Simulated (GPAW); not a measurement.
## Optical response of GaSb

Aim: the dielectric function of GaSb, and the optical constants that follow from it. The cell comes from an older database entry, whose edges can differ from later determinations, mostly by under a per cent.

Main program and level: GPAW 26.7.0; DFT, PBE, plane-wave PAW (GPAW data sets), scalar-relativistic, RPA, optical limit.

The database entry behind the starting cell differs from later determinations by our own check (about 0.4 % long), so it need not match the best structure at ambient conditions.

## Step 1: Set-up

The structure is cubic, space group F-43m (No. 216). Conventional cell: a = 6.118 Å, b = 6.118 Å, c = 6.118 Å, α = 90.00°, β = 90.00°, γ = 90.00°. Nearest to Sb lie 4 Ga at 2.65 Å. Nearest to Ga lie 4 Sb at 2.65 Å. Farther neighbours are not listed.

## Step 2: Ground state

First the ground state: is it a metal or has it a gap?

This step: DFT, PBE, plane-wave PAW (GPAW data sets), scalar-relativistic, ground state (GPAW 26.7.0).

The input, gs.py:

```python
from ase import Atoms
from ase.dft.bandgap import bandgap
from gpaw import GPAW, PW, FermiDirac

atoms = Atoms(['Sb', 'Ga'],
              cell=[[0.00000000, 3.05900000, 3.05900000],
                    [3.05900000, 0.00000000, 3.05900000],
                    [3.05900000, 3.05900000, 0.00000000]],
              scaled_positions=[[0.75000000, 0.75000000, 0.75000000],
                                [0.00000000, 0.00000000, 0.00000000]],
              pbc=[True, True, True])
atoms.calc = GPAW(mode=PW(450), xc='PBE', kpts={'size': (6, 6, 6), 'gamma': True},
                  occupations=FermiDirac(0.05), maxiter=150, txt='gs.txt')
print('energy (eV)', atoms.get_potential_energy())
print('Fermi level (eV)', atoms.calc.get_fermi_level())
print('valence electrons', atoms.calc.get_number_of_electrons())
print('gap (eV)', bandgap(atoms.calc, output=None)[0])
print('direct gap (eV)', bandgap(atoms.calc, direct=True, output=None)[0])
atoms.calc.write('gs.gpw')
```

Command:

```bash
OMP_NUM_THREADS=1 python gs.py
```

Numbers of over 12 decimals in the logs are rounded to 6 here.

The log of the run:

```text
__  _  _
 | _ |_)|_||  |
 |__||  | ||/\| - 26.7.0

Versions:
  Python: 3.12.14
  ASE:    3.29.0
  Numpy:  2.5.5
  Scipy:  1.18.1
  Libxc:  7.0.0

Input parameters:
  mode=PW(ecut=450.000000),
  kpts=MonkhorstPack(size=(6, 6, 6), gamma=True),
  maxiter=150,
  occupations=Occupations(name='fermi-dirac', width=0.05, fixmagmom=False),
  xc=XC(name='PBE')

Diagonalizing LCAO Hamiltonian
Converting LCAO to pw mode

                     Sb

       Ga

Atoms  # Å, Bohr magnetons
|   | symbol |        x |        y |        z |    initial magnetic moments |
| 0 |     Sb | 4.588500 | 4.588500 | 4.588500 | ( 0.0000,  0.0000,  0.0000) |
| 1 |     Ga | 0.000000 | 0.000000 | 0.000000 | ( 0.0000,  0.0000,  0.0000) |

Unit cell  # Å
| periodic |        x |        y |        z |  lengths |    angles |
|      yes | 0.000000 | 3.059000 | 3.059000 | 4.326079 | 60.000000 |
|      yes | 3.059000 | 0.000000 | 3.059000 | 4.326079 | 60.000000 |
|      yes | 3.059000 | 3.059000 | 0.000000 | 4.326079 | 60.000000 |

Number of symmetries: 24
Symmetry operations  # r_c * U_cc + t_c -> r_c
|    | kind |            matrix            |
|  0 |  E   |  1, 0, 0,  0, 1, 0,  0, 0, 1 |
|  1 |  σ   |  1, 0, 0,  0, 0, 1,  0, 1, 0 |
|  2 |  σ   |  1, 0,-1,  0, 1,-1,  0, 0,-1 |
|  3 |  C3  |  1, 0,-1,  0, 0,-1,  0, 1,-1 |
|  4 |  C3  |  1,-1, 0,  0,-1, 1,  0,-1, 0 |
|  5 |  σ   |  1,-1, 0,  0,-1, 0,  0,-1, 1 |
|  6 |  σ   |  0, 1, 0,  1, 0, 0,  0, 0, 1 |
|  7 |  C3  |  0, 1, 0,  0, 0, 1,  1, 0, 0 |
|  8 |  C2  |  0, 1,-1,  1, 0,-1,  0, 0,-1 |
|  9 |  S4  |  0, 1,-1,  0, 0,-1,  1, 0,-1 |
| 10 |  C3  |  0, 0, 1,  1, 0, 0,  0, 1, 0 |
| 11 |  σ   |  0, 0, 1,  0, 1, 0,  1, 0, 0 |
| 12 |  S4  |  0, 0,-1,  1, 0,-1,  0, 1,-1 |
| 13 |  C3  |  0, 0,-1,  0, 1,-1,  1, 0,-1 |
| 14 |  S4  |  0,-1, 1,  1,-1, 0,  0,-1, 0 |
| 15 |  C2  |  0,-1, 1,  0,-1, 0,  1,-1, 0 |
| 16 |  C3  |  0,-1, 0,  1,-1, 0,  0,-1, 1 |
| 17 |  S4  |  0,-1, 0,  0,-1, 1,  1,-1, 0 |
| 18 |  S4  | -1, 1, 0, -1, 0, 1, -1, 0, 0 |
| 19 |  C3  | -1, 1, 0, -1, 0, 0, -1, 0, 1 |
| 20 |  C3  | -1, 0, 1, -1, 1, 0, -1, 0, 0 |
| 21 |  S4  | -1, 0, 1, -1, 0, 0, -1, 1, 0 |
| 22 |  σ   | -1, 0, 0, -1, 1, 0, -1, 0, 1 |
| 23 |  C2  | -1, 0, 0, -1, 0, 1, -1, 1, 0 |

BZ-sampling:
  Number of BZ points: 216
  Number of IBZ points: 16

  Monkhorst-Pack size: [6, 6, 6]
  Monkhorst-Pack shift: [0.083333, 0.083333, 0.083333]

K-points  # in reciprocal-cell coordinates
|     |                                coordinates |     weight |
|   0 | (  0.00000000,   0.00000000,   0.00000000) | 0.00462963 |
|   1 | (  0.16666667,   0.16666667,   0.00000000) | 0.02777778 |
|   2 | (  0.16666667,   0.16666667,   0.16666667) | 0.03703704 |
|   3 | (  0.33333333,   0.16666667,   0.16666667) | 0.05555556 |
|   4 | (  0.33333333,   0.33333333,  -0.33333333) | 0.05555556 |
|   5 | (  0.33333333,   0.33333333,   0.00000000) | 0.02777778 |
|   6 | (  0.33333333,   0.33333333,   0.16666667) | 0.11111111 |
|   7 | (  0.33333333,   0.33333333,   0.33333333) | 0.03703704 |
|   8 | (  0.50000000,   0.33333333,  -0.33333333) | 0.11111111 |
|   9 | (  0.50000000,   0.33333333,  -0.16666667) | 0.05555556 |
| ... |                                            |            |
|  15 | (  0.50000000,   0.50000000,   0.50000000) | 0.01851852 |

Plane wave coefficients: 1258
Cutoff: 450.000000 eV

Spin-components: 1 (collinear spins)
Bands:           13
Projectors:      11
Spin-degeneracy: 2
Datatype:        complex128

Parallelization:
  kpt:    1
  domain: 1
  band:   1

Density:
  Valence electrons: 18.0
  Components: 1
  Grid points: [24 24 24]
  Charge: 0.0  # |e|

Potential:
  Grid points: [24 24 24]

species:
  Sb:
    name:    Antimony
    id:
    Z:       51.0
    valence: 15
    core:    36
    charge:  0.0  # [|e|]
    compensation charges:
      type: gauss
      rc: 0.36  # [Å]
      lmax: 2
    cutoffs:
      filter: 2.23  # [Å]
      core: 2.23  # [Å]
    projectors
    | kind |    occ | energy [eV] | rcut [Å] |
    |   5s |  2.000 |     -12.815 |    1.154 |
    |   5p |  3.000 |      -4.830 |    1.233 |
    |   4d | 10.000 |     -33.514 |    1.196 |
    |    s |        |      14.396 |    1.154 |
    |    p |        |      22.381 |    1.233 |
    |    d |        |      -6.303 |    1.196 |

    Using partial waves for Sb as LCAO basis

  Ga:
    name:    Gallium
    id:
    Z:       31.0
    valence: 3
    core:    28
    charge:  0.0  # [|e|]
    compensation charges:
      type: gauss
      rc: 0.37  # [Å]
      lmax: 2
    cutoffs:
      filter: 2.06  # [Å]
      core: 4.17  # [Å]
    projectors
    | kind |    occ | energy [eV] | rcut [Å] |
    |   4s |  2.000 |      -8.945 |    1.164 |
    |   4p |  1.000 |      -2.580 |    1.164 |
    |    s |        |      18.266 |    1.164 |
    |    p |        |      24.631 |    1.164 |
    |    d |        |       0.000 |    1.164 |

    Using partial waves for Ga as LCAO basis

Reference energy: -229166.229777  # eV

eigensolver:
  PPCG
  Converge bands: occupied
  niter=2

density mixing:
  MSR1-Mixer
  Pratt-step length: 0.05
  Maximum mixing coefficient: 0.75
  Old densities: 10
  SVD Regularization: 0.005
  Good broyden scale: 1.0
  Trust region scale: 1.0
  Backstep threshold: 4.0
  History deletion threshold: 6.0
  Fourier metric: weight=20.0, sigma=0.015

occupation numbers:
  Fermi-Dirac:
    width: 0.0500  # eV

poisson solver:
  ecut: 3600.000000  # eV

xc functional:
  name: PBE with 2 nearest neighbor stencil

convergence criteria:
- Maximum [total energy] change in last 3 cyles: 0.0005 eV / valence electron
- Maximum integral of absolute [dens]ity change: 0.0001 electrons / valence electron
- Maximum integral of absolute [eigenst]ate change: 4e-08 eV^2 / valence electron
maximum number of iterations: 150

SCF iterations
|iter     |      energy | eigst |  dens |
|iter:   1||   -7.591649 | +0.25 |       |
|iter:   2||   -7.595449 | -2.07 | -1.28 |
|iter:   3||   -7.575909 | -2.48 | -1.31 |
|iter:   4||   -7.578590 | -3.10 | -1.85 |
|iter:   5||   -7.579212c| -3.97 | -2.54 |
|iter:   6||   -7.579274c| -4.98 | -3.09 |
|iter:   7||   -7.579274c| -6.17 | -4.09c|
|iter:   8||   -7.579275c| -6.99 | -4.50c|
|iter:   9||   -7.579275c| -8.22c| -5.14c|

Converged in 9 steps
SCF loop duration: 5.028 s (0.559 s/step)
Energy contributions relative to reference atoms: (reference = -229166.229777)

Energy contributions:
  Kinetic:          13.156091
  Coulomb:         -11.548178
  Zero:              0.211370
  External:          0.000000
  Xc:               -9.398084
  Entropy:          -0.000946
  Spinorbit:         0.000000
  ----------------------------
  Free energy:      -7.579748
  Extrapolated:     -7.579275

dipole moment: (-11.037034, -11.037034, -11.037034)  # |e|*Ang

Fermi level: 4.971
Eigenvalues  # (at kpt = [0.000, 0.000, 0.000])
| band index |      eig [eV] | occ [0-2] |
|          0 |       -23.849 |     2.000 |
|          1 |       -23.849 |     2.000 |
|          2 |       -23.849 |     2.000 |
|          3 |       -23.833 |     2.000 |
|          4 |       -23.833 |     2.000 |
|          5 |        -6.556 |     2.000 |
|          6 |         4.887 |     1.683 |
|          7 |         4.887 |     1.683 |
|          8 |         4.887 |     1.683 |
|          9 |         4.976 |     0.948 |
|         10 |         7.701 |     0.000 |
|         11 |         7.701 |     0.000 |
|         12 |         7.701 |     0.000 |

Gap: 0.089 eV
Transition (v -> c):
  (s=0, k=0, n=8, [0.00, 0.00, 0.00]) -> (s=0, k=0, n=9, [0.00, 0.00, 0.00])
No difference between direct/indirect transitions

--- standard output ---
energy (eV) -7.579275
Fermi level (eV) 4.970558
valence electrons 18.0
gap (eV) 0.088631
direct gap (eV) 0.088631
```

Wall time 6.3 s (1 thread of Arm Neoverse V2, shared host); peak memory 0.14 GiB.

This step gave:

- energy: -7.579 eV
- Fermi energy: 4.971 eV
- electrons: 18

The gap, 0.09 eV, is so small that the occupations stay smeared, and the carriers that the smearing makes get a Drude term.

## Step 3: Bands for the response

The response needs many more empty bands than the density does.

This step: DFT, PBE, plane-wave PAW (GPAW data sets), scalar-relativistic, bands at fixed density (GPAW 26.7.0).

The input, nscf.py:

```python
from ase.dft.bandgap import bandgap
from gpaw import GPAW, FermiDirac

calc = GPAW('gs.gpw').fixed_density(kpts={'size': (12, 12, 12), 'gamma': True}, nbands=27, convergence={'bands': 21},
                                    occupations=FermiDirac(0.05), txt='nscf.txt')
print('gap (eV)', bandgap(calc, output=None)[0])
print('direct gap (eV)', bandgap(calc, direct=True, output=None)[0])
calc.write('full.gpw', mode='all')
```

Command:

```bash
OMP_NUM_THREADS=1 python nscf.py
```

The log of the run:

```text
Diagonalizing LCAO Hamiltonian
Converting LCAO to pw mode
convergence criteria:
- Maximum integral of absolute [eigenst]ate change: 4e-08 eV^2 / valence electron
maximum number of iterations: 150

SCF iterations
|iter     |      energy | eigst |  dens |
|iter:   1||             | +2.56 |       |
|iter:   2||             | +1.09 |       |
|iter:   3||             | -0.24 |       |
|iter:   4||             | -1.96 |       |
|iter:   5||             | -3.19 |       |
|iter:   6||             | -4.75 |       |
|iter:   7||             | -5.94 |       |
|iter:   8||             | -7.25 |       |
|iter:   9||             | -7.81c|       |
SCF steps: 9
  __  _  _
 | _ |_)|_||  |
 |__||  | ||/\| - 26.7.0

Versions:
  Python: 3.12.14
  ASE:    3.29.0
  Numpy:  2.5.5
  Scipy:  1.18.1
  Libxc:  7.0.0

Input parameters:
  mode=PW(ecut=450.000000),
  convergence={'bands': 21},
  gpts=array([24, 24, 24]),
  kpts=MonkhorstPack(size=(12, 12, 12), gamma=True),
  maxiter=150,
  nbands=27,
  occupations=Occupations(name='fermi-dirac', width=0.05, fixmagmom=False),
  parallel={},
  xc=XC(name='PBE')

--- standard output ---
gap (eV) 0.088631
direct gap (eV) 0.088631
```

Elapsed: 39 s, on 1 thread; peak memory 0.2 GiB.

## Step 4: Dielectric function, RPA

Transitions between filled and empty bands, summed over the zone, give the optical response, so mesh, band count and broadening shape it.

The induced potential is part of this response.

This step: DFT, PBE, plane-wave PAW (GPAW data sets), scalar-relativistic, RPA, optical limit (GPAW 26.7.0).

The input, df.py:

```python
from gpaw.response.df import DielectricFunction

df = DielectricFunction('full.gpw', frequencies={'type': 'nonlinear', 'domega0': 0.03, 'omega2': 8},
                        ecut=50,
                        eta=0.2,
                        nbands=21,
                        rate=0.1,
                        txt='df.txt')
for direction in ['x']:
    df.get_dielectric_function(xc='RPA', direction=direction, filename=f'df_{direction}.csv')
```

Command:

```bash
OMP_NUM_THREADS=1 python df.py
```

The log of the run:

```text
Using integrator: PointIntegrator
NonLinearFrequencyDescriptor(from 0.000 to 50.231 eV, 466 points)
Nonperiodic BCs:  [False False False]
Using integrator: PointIntegrator
NonLinearFrequencyDescriptor(from 0.000 to 50.231 eV, 466 points)
Nonperiodic BCs:  [False False False]
Using integrator: PointIntegrator

Calculating chi0 body with:
    Ground state adapter containing:
    Number of spins: 1
    Number of kpoints: 1728
    Number of irreducible kpoints: 72
    Number of completely occupied states: 6
    Number of partially occupied states: 10

    Linear response parametrization:
    q_c: [0.0, 0.0, 0.0]
    Number of frequency points: 466
    Planewave cutoff: 50.0
    Number of bands: 21
    Number of planewaves: 59
    Broadening (eta): 0.2

Integrating chi0 body.

Symmetries of q_c:
    Direct symmetries (Uq -> q): 24
    Indirect symmetries (TUq -> q): 24
In total 48 allowed symmetries.

72 groups of equivalent kpoints. 95.833333% reduction.

Integral kind: spectral function

Calculating chi0 optical extensions with:
    Ground state adapter containing:
    Number of spins: 1
    Number of kpoints: 1728
    Number of irreducible kpoints: 72
    Number of completely occupied states: 6
    Number of partially occupied states: 10

    Linear response parametrization:
    Number of frequency points: 466
    Planewave cutoff: 50.0
    Number of bands: 21
    Number of planewaves: 59
    Broadening (eta): 0.2
Integrating chi0 head and wings.

Symmetries of q_c:
    Direct symmetries (Uq -> q): 24
    Indirect symmetries (TUq -> q): 24
In total 48 allowed symmetries.

72 groups of equivalent kpoints. 95.833333% reduction.

Integral kind: spectral function wings

Calculating drude chi0 with:
    Number of frequency points:466
    Plasma frequency decay rate: 0.1 eV

    Ground state adapter containing:
    Number of spins: 1
    Number of kpoints: 1728
    Number of irreducible kpoints: 72
    Number of completely occupied states: 6
    Number of partially occupied states: 10

Symmetries of q_c:
    Direct symmetries (Uq -> q): 24
    Indirect symmetries (TUq -> q): 24
In total 48 allowed symmetries.

72 groups of equivalent kpoints. 95.833333% reduction.

Integral kind: intraband
Plasma frequency:
[[0.21+0.j 0.  -0.j 0.  -0.j]
 [0.  +0.j 0.21+0.j 0.  -0.j]
 [0.  -0.j 0.  -0.j 0.21+0.j]]
```

Wall time 10 s (1 thread); peak memory 0.3 GiB.

The Im ε, E ∥ x has structure finer than the step of the table below, so its rows give means over 0.5 eV, whole bins alone (the curve runs from 0.305 to 14.2 eV). Peaks (eV: height): 1.56: 16.2, 3.55: 17.8.

Sum at mesh points, not converged in k. Im ε, E ∥ x against photon energy; means over each step:

```csv
photon energy (eV),"Im ε, E ∥ x"
1.0,6.22
1.5,13.3
2.0,11.9
2.5,11.8
3.0,14.2
3.5,17.3
4.0,15.1
4.5,11.1
5.0,7.86
5.5,5.96
6.0,5.01
6.5,3.01
7.0,2.48
7.5,2.24
8.0,2.02
8.5,1.62
9.0,1.35
9.5,1.25
10.0,0.934
10.5,0.822
11.0,0.684
11.5,0.597
12.0,0.562
12.5,0.527
13.0,0.418
13.5,0.379
```

[end of part 1 of 2]

[Machine, clock and banner lines and Python warnings are left out of the logs.]

[Logs are printed without paths, hosts, clocks, repeated set-up lines and the standing remarks that a program may print on its own settings, such as how far it seeks lower states.]

[Hosts, paths, dates, database ids (printed as entryN), source tags and the programs' standing remarks are cut or masked in the printed files.]
